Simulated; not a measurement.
# Ag3SI (Pm-3m): following an unstable mode, part 2 of 2

Wanted: the energy along a soft mode of Ag3SI (Pm-3m) and the structure at the end.

DFT PBEsol, scalar-relativistic, plane waves, PAW; PAW set soft_1.

So far, highest frequency on the path or at a solved wavevector (cm⁻¹): step 2 (phonons on a q mesh) 312. Also lowest frequency on the path (cm⁻¹): step 2 -73.1.

## (6) Relaxing from the distorted cell

Starting from the lowest point found, all atoms and the cell are let go, so that strain and other modes of the same symmetry can join in.

input.yaml

```yaml
crystal:
  lattice:
    - [4.8693896485, 0.0, 0.0]
    - [0.0, 4.8693896485, 0.0]
    - [0.0, 0.0, 4.8693896485]
  atoms:
    - { symbol: Ag, position: [0.4659902385, 0.5340097615, -0.0435907074] }
    - { symbol: Ag, position: [0.0435907074, 0.5340097615, 0.5340097615] }
    - { symbol: Ag, position: [0.4659902385, -0.0435907074, 0.5340097615] }
    - { symbol: S, position: [0.5533552745, 0.4466447255, 0.4466447255] }
    - { symbol: I, position: [0.0072851828, -0.0072851828, -0.0072851828] }
kpoints:
  mp_grid: { grid: [8, 8, 8] }
hamiltonian:
  xc: pbesol
  pseudopotentials: { kind: paw, paw: { folder: soft_1 }, xc_functional: pbe }
scf:
  occupations: { method: fixed }
output:
  forces: true
  stress: true
  eigenvalues: true
relax:
  adjacent_minimum: "off"
  f_tol: 0.002
  max_steps: 120
  cell: { stress_tol: 0.03 }
```

On the command line:

```sh
$ dft run input.yaml --threads 4 --pin off --max-ram 10240MiB --backend cpu --events-out ev --progress --plain --runs-dir out
```

Numbers of over 12 decimals in the logs are rounded to 6 here.

What it wrote:

```text
[...]
Crystal: 5 atoms, lattice volume = 115.458 Å³
Basis set: ecut = 420 eV, 2301 PW (Γ), exchange–correlation on 72×72×72 points (8 copies of the dense FFT grid, shifted against one another)
Bands: 48, of which v1, the nominal top of the filled ones, is band 40 counted from 1 (39 counted from 0)
Symmetry: 6 space group operations
[...]
k-points: 65 of 512 (time reversal used)
[...]
SCF iter   1: F=—  HF=-30885.855386 eV  |F-HF|=—  |Δ(HF+E_count)|=         —  Δρ=4.05e-2  dr2=5.52e0  ethr=3.10e-3  ⟨swp⟩=5.0  Hψ=10475  notcnv=0  defer=372
[...]
SCF iter   9: F=-30884.363047 eV  HF=-30884.363047 eV  |F-HF|=2.26e-9  |Δ(HF+E_count)|=   1.76e-7  Δρ=3.66e-6  dr2=2.39e-8  ethr=1.25e-10  ⟨swp⟩=15.3  Hψ=18487  notcnv=0
SCF 1 converged in 9 iterations: F = -30884.363047 eV  dr2 = 2.39e-8
[...]
relax step   1: F+E_penalty+E_count = -30884.36304728 eV  Δ(F+E_penalty+E_count) = +0.000e0 eV  max|allowed force component| = 8.688e-2 eV/Å  Δτ_max = 0.0000 Å  P = -1.654 GPa  Ω = 115.458 Å³  (9 SCF iters, dr2 threshold 1.00e-7 eV, accepted)
Crystal: 5 atoms, lattice volume = 111.830 Å³
Basis set: ecut = 420 eV, 2109 PW (Γ), exchange–correlation on 72×72×72 points (8 copies of the dense FFT grid, shifted against one another)
[...]
iter 1 solved again at ethr=1.61e-5 eV; its pass at ethr=3.10e-3 eV (dr2=1.29e-2 eV) is discarded
[...]
SCF iter   6: F=-30884.389651 eV  HF=-30884.389651 eV  |F-HF|=1.03e-7  |Δ(HF+E_count)|=   8.19e-8  Δρ=1.07e-5  dr2=2.32e-7  ethr=6.25e-10  ⟨swp⟩=13.1  Hψ=18466  notcnv=0
SCF 2 converged in 6 iterations: F = -30884.389651 eV  dr2 = 2.32e-7
relax step   2: F+E_penalty+E_count = -30884.38965052 eV  Δ(F+E_penalty+E_count) = -2.660e-2 eV  max|allowed force component| = 1.123e-1 eV/Å  Δτ_max = 0.0305 Å  P = +0.242 GPa  Ω = 111.830 Å³  energy of the carried Pulay correction = +1.057e-3 eV  (6 SCF iters, dr2 threshold 5.00e-7 eV, accepted)
Crystal: 5 atoms, lattice volume = 111.902 Å³
Basis set: ecut = 420 eV, 2145 PW (Γ), exchange–correlation on 72×72×72 points (8 copies of the dense FFT grid, shifted against one another)
[...]
SCF iter   5: F=-30884.392465 eV  HF=-30884.392465 eV  |F-HF|=1.36e-9  |Δ(HF+E_count)|=   9.56e-8  Δρ=5.58e-6  dr2=4.28e-8  ethr=6.25e-10  ⟨swp⟩=4.0  Hψ=10215  notcnv=0
SCF 3 converged in 5 iterations: F = -30884.392465 eV  dr2 = 4.28e-8
relax step   3: F+E_penalty+E_count = -30884.39246511 eV  Δ(F+E_penalty+E_count) = -2.815e-3 eV  max|allowed force component| = 7.079e-2 eV/Å  Δτ_max = 0.0142 Å  P = +0.091 GPa  Ω = 111.902 Å³  energy of the carried Pulay correction = +1.036e-3 eV  (5 SCF iters, dr2 threshold 5.00e-7 eV, accepted)
[...]
relax step   4: F+E_penalty+E_count = -30884.39563370 eV  Δ(F+E_penalty+E_count) = -3.169e-3 eV  max|allowed force component| = 9.145e-3 eV/Å  Δτ_max = 0.0354 Å  P = +0.020 GPa  Ω = 111.713 Å³  energy of the carried Pulay correction = +1.092e-3 eV  (6 SCF iters, dr2 threshold 3.13e-7 eV, accepted)
[...]
relax step   5: F+E_penalty+E_count = -30884.39564758 eV  Δ(F+E_penalty+E_count) = -1.388e-5 eV  max|allowed force component| = 3.543e-3 eV/Å  Δτ_max = 0.0057 Å  P = -0.003 GPa  Ω = 111.788 Å³  energy of the carried Pulay correction = +1.070e-3 eV  (6 SCF iters, dr2 threshold 5.23e-9 eV, accepted)
[...]
relax step   6: F+E_penalty+E_count = -30884.39566059 eV  Δ(F+E_penalty+E_count) = -1.301e-5 eV  max|allowed force component| = 4.211e-3 eV/Å  Δτ_max = 0.0018 Å  P = +0.006 GPa  Ω = 111.751 Å³  energy of the carried Pulay correction = +1.081e-3 eV  (6 SCF iters, dr2 threshold 7.84e-10 eV, accepted)
[...]
relax step   7: F+E_penalty+E_count = -30884.39566417 eV  Δ(F+E_penalty+E_count) = -3.580e-6 eV  max|allowed force component| = 9.096e-5 eV/Å  Δτ_max = 0.0005 Å  P = -0.001 GPa  Ω = 111.766 Å³  energy of the carried Pulay correction = +1.076e-3 eV  (5 SCF iters, dr2 threshold 1.11e-9 eV, accepted)
[...]
SCF iter   6: F=-30884.394555 eV  HF=-30884.394555 eV  |F-HF|=3.64e-12  |Δ(HF+E_count)|=  1.09e-11  Δρ=5.89e-8  dr2=7.04e-12  ethr=1.00e-12  ⟨swp⟩=16.3  Hψ=21438  notcnv=0
SCF 8 converged in 6 iterations: F = -30884.394555 eV  dr2 = 7.04e-12
relax step   8: F+E_penalty+E_count = -30884.39455499 eV  Δ(F+E_penalty+E_count) = +1.109e-3 eV  max|allowed force component| = 1.632e-4 eV/Å  Δτ_max = 0.0000 Å  P = +0.003 GPa  Ω = 111.766 Å³  stress off target by 4.91e-3 GPa  SCF on the basis re-selected at this cell (its energy is not comparable with the rows above)  (6 SCF iters)
basis re-selected at this cell: Δ(F+E_penalty+E_count) = +1.109e-3 eV, ΔP = +0.005 GPa vs the last step (what re-selecting the basis moved, of the pressure what is left beyond the Pulay correction that the steps carried, after the strain that the cell walked since its last selection, with what the two solves' SCF thresholds leave and, on support functions, any second-order correction that the steps lacked; it is no m [...]
SCF converged after 6 iterations
Free energy (F): -30884.394555 eV
[...]
Internal energy: -30884.394555 eV  (E = F + TS)
E sigma→0 (E₀):  -30884.394555 eV
Fermi energy:    10.664248 eV
[...]
--- Forces (eV/Å), atoms counted from 1 ---
  atom   1  Ag     0.00009684    -0.00009684     0.00014693
  atom   2  Ag    -0.00014693    -0.00009684    -0.00009684
  atom   3  Ag     0.00009684     0.00014693    -0.00009684
  atom   4  S      0.00011676    -0.00011676    -0.00011676
  atom   5  I     -0.00016307     0.00016307     0.00016307
  max |Σ_I F_I| component: 4.34e-7 eV/Å
--- Stress (GPa, compression-positive) ---
        0.003338       0.001573       0.001573
        0.001573       0.003338      -0.001573
        0.001573      -0.001573       0.003338
  P = ⅓ Tr σ = 0.0033 GPa (0.033 kbar)
--- Band table (eV; the first three rows and the last of 65) ---
  k-point 0: bands = [... 36 lower, 8.3248, 9.8897, 9.8897, 10.0612, 11.4064, 12.9117, 12.9117, 17.7431, ... 4 higher]
  k-point 1: bands = [... 36 lower, 8.5470, 9.7288, 9.9099, 10.0300, 11.8044, 12.9783, 13.2778, 17.2321, ... 4 higher]
  k-point 2: bands = [... 36 lower, 8.9189, 9.5103, 9.9443, 9.9466, 12.6346, 13.1781, 14.0957, 16.3293, ... 4 higher]
  k-point 64: bands = [... 36 lower, 8.1637, 8.8721, 9.3007, 9.3007, 14.5003, 15.1773, 15.1773, 17.0427, ... 4 higher]
--- Relaxed structure (7 steps of the walk, 7 accepted, 1 SCFs on fresh bases) ---
  F+E_penalty+E_count = -30884.39455499 eV   max|allowed force component| = 1.632e-4 eV/Å   (the final SCF, on the basis selected at the relaxed cell)
  cell:  # Å, volume = 111.7656 Å³
    - [4.817083, 0.028068, 0.028068]
    - [0.028068, 4.817083, -0.028068]
    - [0.028068, -0.028068, 4.817083]
  atoms:
    - { symbol: Ag, position: [0.459528, 0.540472, -0.046840] }
    - { symbol: Ag, position: [0.046840, 0.540472, 0.540472] }
    - { symbol: Ag, position: [0.459528, -0.046840, 0.540472] }
    - { symbol: S, position: [0.562221, 0.437779, 0.437779] }
    - { symbol: I, position: [0.00809457, -0.00809457, -0.00809457] }
```

It took 69 s on 4 threads of Arm Neoverse V2, shared host; peak memory 0.59 GiB.

The steps of the relaxation:

```csv
step,energy less that of the first step (eV),largest force component (eV/Å),pressure (GPa),volume (Å³)
1,0.0000,0.0869,-1.65,115.46
2,-0.0266,0.1123,0.24,111.83
3,-0.0294,0.0708,0.09,111.90
4,-0.0326,0.0091,0.02,111.71
5,-0.0326,0.0035,0.00,111.79
6,-0.0326,0.0042,0.01,111.75
7,-0.0326,0.0001,0.00,111.77
8*,-0.0315,0.0002,0.00,111.77
```

Relaxation steps marked * repeat the geometry before them on a plane-wave basis chosen anew for their cell, so energy and pressure can jump there.

The run keeps the 6 symmetry operations that it works with, so distortions that break them were not tested.

```csv
"conventional cell, symmetrised",before,after,change
a (Å),6.886,6.852,-0.5 %
b (Å),6.886,6.852,-0.5 %
c (Å),8.434,8.246,-2.2 %
volume (Å³/atom),23.09,22.35,-3.2 %
```

The atoms that moved most (Å, as changes of fractional coordinates times the final cell):

```csv
atom,dx,dy,dz,length
S4,0.042,-0.042,-0.042,0.073
Ag3,-0.031,-0.016,0.031,0.047
Ag2,0.016,0.031,0.031,0.047
Ag1,-0.031,0.031,-0.016,0.047
I5,0.004,-0.004,-0.004,0.007
```

Numbers from this step:

- pressure: 0.003338 GPa
- gap on the k-mesh: 0.7421 eV
- volume per atom: 22.35 Å³

The distorted start has space group R3m; the relaxation ends in R3m.

## (7) The new phase in its own primitive cell

The relaxed structure is symmetrised, reduced to its primitive cell and relaxed tightly, as its phonons need.

input.yaml, the sections that differ from step 6:

```yaml
crystal:
  lattice:
    - [3.4260392525, 1.9780246847, 2.7487341745]
    - [-3.4260392525, 1.9780246847, 2.7487341745]
    - [0.0, -3.9560493694, 2.7487341745]
  atoms:
    - { symbol: Ag, position: [0.4595278751, 0.0468400917, 0.4595278751] }
    - { symbol: Ag, position: [0.4595278751, 0.4595278751, 0.0468400917] }
    - { symbol: Ag, position: [0.0468400917, 0.4595278751, 0.4595278751] }
    - { symbol: S, position: [0.5622212252, 0.5622212252, 0.5622212252] }
    - { symbol: I, position: [0.0080945747, 0.0080945747, 0.0080945747] }
kpoints:
  mp_grid: { grid: [9, 9, 9] }
relax:
  adjacent_minimum: "off"
  f_tol: 0.001
  max_steps: 60
  cell: { stress_tol: 0.01 }
# hamiltonian, scf, output: as in step 6
```

What it wrote:

```text
[...]
Crystal: 5 atoms, lattice volume = 111.766 Å³
Basis set: ecut = 420 eV, 2145 PW (Γ), exchange–correlation on 72×72×72 points (8 copies of the dense FFT grid, shifted against one another)
Bands: 48, of which v1, the nominal top of the filled ones, is band 40 counted from 1 (39 counted from 0)
Symmetry: 6 space group operations
[...]
k-points: 85 of 729 (time reversal used)
[...]
cell:  # Å, volume = 111.7656 Å³
    - [3.426039, 1.978025, 2.7487341745]
    - [-3.426039, 1.978025, 2.7487341745]
    - [0.0, -3.956049, 2.7487341745]
  atoms:
    - { symbol: Ag, position: [0.4595278751, 0.046840, 0.459528] }
    - { symbol: Ag, position: [0.459528, 0.459528, 0.046840] }
    - { symbol: Ag, position: [0.046840, 0.4595278751, 0.459528] }
    - { symbol: S, position: [0.562221, 0.562221, 0.562221] }
    - { symbol: I, position: [0.00809457, 0.00809457, 0.00809457] }
[key lines of the parts left out:]
SCF converged after 6 iterations
Free energy (F): -30884.394559 eV
Fermi energy:    10.665666 eV
P = ⅓ Tr σ = 0.0034 GPa (0.034 kbar)
```

Wall time 26 s (4 threads); peak memory 0.64 GiB.

Little changed from the start: no atom moved by 0.005 Å and no cell edge by 0.1 %.

Numbers from this step:

| Item | Value |
| --- | --- |
| pressure | 0.003373 GPa |
| gap on the k-mesh | 0.7407 eV |
| direct gap on mesh | 1.345 eV |

The largest force component left is 0.28 meV/Å and the pressure is 0.003 GPa, within the tolerances set. The cell now holds 22.35 Å³/atom.

## (8) Modes of the new phase, k-mesh 9×9×9

A relaxed structure may still be a saddle point, so its zone-centre modes are computed. The response to a homogeneous field gives the Born charges and the dielectric tensor, and its change with displacement the Raman tensors.

input.yaml, as its differences from that of step 7:

```diff
@@ -19,9 +19,7 @@
 output:
-  forces: true
-  stress: true
   eigenvalues: true
-relax:
-  adjacent_minimum: "off"
-  f_tol: 0.001
-  max_steps: 60
-  cell: { stress_tol: 0.01 }
+phonons:
+  method: dfpt
+  dielectric: true
+  rigid_motions: translations
+  raman: true
```

What it wrote:

```text
Engine: dft, aarch64-unknown-linux-gnu
Pseudopotentials: kind: paw
Pseudopotential: Ag, paw, valence charge 19, recommended cutoff 420 eV (normal), soft_1/Ag.paw
Pseudopotential: S, paw, valence charge 6, recommended cutoff 420 eV (normal), soft_1/S.paw
Pseudopotential: I, paw, valence charge 17, recommended cutoff 420 eV (normal), soft_1/I.paw
Functional definition: PBEsol
  exchange = pbesol_x
  correlation = pbesol_c
Crystal: 5 atoms, lattice volume = 111.766 Å³
Basis set: ecut = 420 eV, 2145 PW (Γ), exchange–correlation on 72×72×72 points (8 copies of the dense FFT grid, shifted against one another)
Bands: 48, of which v1, the nominal top of the filled ones, is band 40 counted from 1 (39 counted from 0)
Symmetry: 6 space group operations
k-points: 365 of 729 (irreducible under 1 space group operation, time reversal used)
Non-local potential: Ag, projectors of the file, l = 0: 3, l = 1: 2, l = 2: 2, l = 3: 1
Non-local potential: S, projectors of the file, l = 0: 2, l = 1: 2, l = 2: 1
Non-local potential: I, projectors of the file, l = 0: 2, l = 1: 2, l = 2: 2, l = 3: 1
PAW form: soft (Blöchl's): semilocal exchange-correlation on the pseudo side does not see the compensation charge
PAW frozen core: Ag, regenerated for the run's functional, and the local potential with it (the file was generated under x = pbe(κ = 0.804, μ = 0.219515), c = pbe(β = 0.066725))
PAW frozen core: S, regenerated for the run's functional, and the local potential with it (the file was generated under x = pbe(κ = 0.804, μ = 0.219515), c = pbe(β = 0.066725))
PAW frozen core: I, regenerated for the run's functional, and the local potential with it (the file was generated under x = pbe(κ = 0.804, μ = 0.219515), c = pbe(β = 0.066725))
PAW one-centre angular grid: Ag, 590 points (default); XC on 64 Gauss nodes
PAW one-centre angular grid: S, 110 points (default); XC on 64 Gauss nodes
PAW one-centre angular grid: I, 590 points (default); XC on 64 Gauss nodes
Initial density: superposition of atomic densities (chi_scale 0.1, normalization cell, long waves kept (reshape's long-wave potential 0.01 eV rms))
Initial wavefunctions: pseudopotential atomic-orbital guess
Functional: x = pbesol(κ = 0.804, μ = 0.123457), c = pbesol(β = 0.046)
SCF iter   1: F=—  HF=-30885.949376 eV  |F-HF|=—  |Δ(HF+E_count)|=         —  Δρ=4.15e-2  dr2=5.68e0  ethr=3.10e-3  ⟨swp⟩=5.0  Hψ=59079  notcnv=0  defer=2142
preconditioner: auto → Resta (q_TF=auto, 2.580 Å⁻¹)  ε∞=7.2  [insulator: Δε(μ)=0.046 eV  Ē_g=9.579 eV  n_scr=26 (ndim 8)  ℏωp=23.8 eV  f_vac=0.013  ε∞_Penn≈7.2]
SCF iter   2: F=—  HF=-30884.628796 eV  |F-HF|=—  |Δ(HF+E_count)|=    1.32e0  Δρ=1.77e-2  dr2=9.18e-1  ethr=3.10e-3  ⟨swp⟩=2.7  Hψ=29912  notcnv=0  defer=2081
SCF iter   3: F=—  HF=-30884.391560 eV  |F-HF|=—  |Δ(HF+E_count)|=   2.37e-1  Δρ=5.07e-3  dr2=3.73e-2  ethr=1.15e-3  ⟨swp⟩=2.6  Hψ=28700  notcnv=0  defer=2182
SCF iter   4: F=—  HF=-30884.393976 eV  |F-HF|=—  |Δ(HF+E_count)|=   2.42e-3  Δρ=2.25e-3  dr2=5.55e-3  ethr=4.66e-5  ⟨swp⟩=2.8  Hψ=26833  notcnv=0  defer=2183
SCF iter   5: F=—  HF=-30884.394732 eV  |F-HF|=—  |Δ(HF+E_count)|=   7.56e-4  Δρ=8.31e-4  dr2=1.03e-3  ethr=6.94e-6  ⟨swp⟩=2.1  Hψ=25672  notcnv=0  defer=2185
SCF iter   6: F=—  HF=-30884.394520 eV  |F-HF|=—  |Δ(HF+E_count)|=   2.11e-4  Δρ=1.94e-4  dr2=9.87e-5  ethr=1.28e-6  ⟨swp⟩=2.0  Hψ=27494  notcnv=0  defer=2185
SCF iter   7: F=—  HF=-30884.394533 eV  |F-HF|=—  |Δ(HF+E_count)|=   1.26e-5  Δρ=5.48e-5  dr2=6.44e-6  ethr=1.23e-7  ⟨swp⟩=2.0  Hψ=26805  notcnv=0  defer=2153
SCF iter   8: F=—  HF=-30884.394558 eV  |F-HF|=—  |Δ(HF+E_count)|=   2.57e-5  Δρ=1.69e-5  dr2=3.85e-7  ethr=8.05e-9  ⟨swp⟩=2.0  Hψ=27609  notcnv=0  defer=2153
SCF iter   9: F=—  HF=-30884.394559 eV  |F-HF|=—  |Δ(HF+E_count)|=   2.29e-7  Δρ=3.82e-6  dr2=2.38e-8  ethr=4.82e-10  ⟨swp⟩=2.0  Hψ=24499  notcnv=0  defer=2153
SCF iter  10: F=—  HF=-30884.394559 eV  |F-HF|=—  |Δ(HF+E_count)|=   9.01e-9  Δρ=1.09e-6  dr2=2.05e-9  ethr=2.97e-11  ⟨swp⟩=2.0  Hψ=24889  notcnv=0  defer=2153
SCF iter  11: F=—  HF=-30884.394559 eV  |F-HF|=—  |Δ(HF+E_count)|=  1.89e-10  Δρ=4.29e-7  dr2=2.01e-10  ethr=2.56e-12  ⟨swp⟩=2.0  Hψ=26607  notcnv=0  defer=2153
SCF iter  12: F=-30884.394559 eV  HF=-30884.394559 eV  |F-HF|=1.09e-11  |Δ(HF+E_count)|=  2.18e-11  Δρ=1.24e-7  dr2=1.74e-11  ethr=1.00e-12  ⟨swp⟩=16.9  Hψ=123196  notcnv=0
SCF 1 converged in 12 iterations: F = -30884.394559 eV  dr2 = 1.74e-11
[...]
NSCF: frozen V_eff on 9 k-points
DFPT response loops at Γ: preconditioner auto → Resta (q_TF=auto, 2.580 Å⁻¹)  ε∞=9.0 (no band partly filled); β = 1.00, the filter's whole step (`scf.mixing.beta` (0.50) is not read by the response loops at its default; to damp them type it under 1.00, their step now; it binds the ground state too); Broyden in place of MSR1
── the response to a field inside a basis, on 10×10×10 k-points: an SCF that follows is theirs, and a resumed run solves both again ──
Bands: 41, of which v1, the nominal top of the filled ones, is band 40 counted from 1 (39 counted from 0)
k-points: 110
[...]
Eigensolver: Dense (110 Hₖ)
[...]
SCF 1 converged in 7 iterations: F = -30884.287952 eV  dr2 = 6.13e-11
DFPT response loops at Γ: preconditioner auto → Resta (q_TF=auto, 2.580 Å⁻¹)  ε∞=8.5 (no band partly filled); β = 1.00, the filter's whole step (`scf.mixing.beta` (0.50) is not read by the response loops at its default; to damp them type it under 1.00, their step now; it binds the ground state too); Broyden in place of MSR1
DFPT response loops at Γ: mixed as the last ones told, above
```

Run time: 22 min. Hardware: 4 threads; peak memory 6.1 GiB.

The run was cut off at the time limit after its SCF cycle had converged; no result of it is taken.

The program's message: “Warning:”

## (9) Results

```json
{"unstable mode of the parent": "q = (0, 0, 0), 73i cm⁻¹", "depth at the lowest point sampled": "45.1 meV/atom", "largest atomic shift at that point": "0.45 Å", "space group reached (within 0.01 Å)": "R3m", "energy gained over the parent (first relaxation, on the mesh of the frozen mode)": "51.5 meV/atom", "volume per atom, phase reached": "22.4 Å³", "gap on the k-mesh, phase reached": "0.741 eV"}
```

What this shows: Along this mode the structure falls into R3m, 51.5 meV/atom below the parent. At the parent's cell the well is 45.15 meV/atom deep on the steps tried, with its lowest point at a shift of 0.45 Å. Relaxing atoms and cell changes the gain by +6.30 meV/atom against the lowest step (energies at zero smearing). The modes of the phase reached were not computed on this path. Of the 3 patterns followed to their end from this parent, this one ends 12.3 meV/atom above the lowest, P4mm. Each path keeps the symmetry of its pattern, so a lower phase may lie along a pattern not tried. Spin-orbit coupling is left out, which can matter for the heavy elements here. The PAW files were made for PBE and serve the other functionals too.

[Logs are printed without paths, hosts, clocks, repeated set-up lines and the standing remarks that a program may print on its own settings, such as how far it seeks lower states.]

[Hosts, paths, dates, database ids (printed as entryN), source tags and the programs' standing remarks are cut or masked in the printed files.]
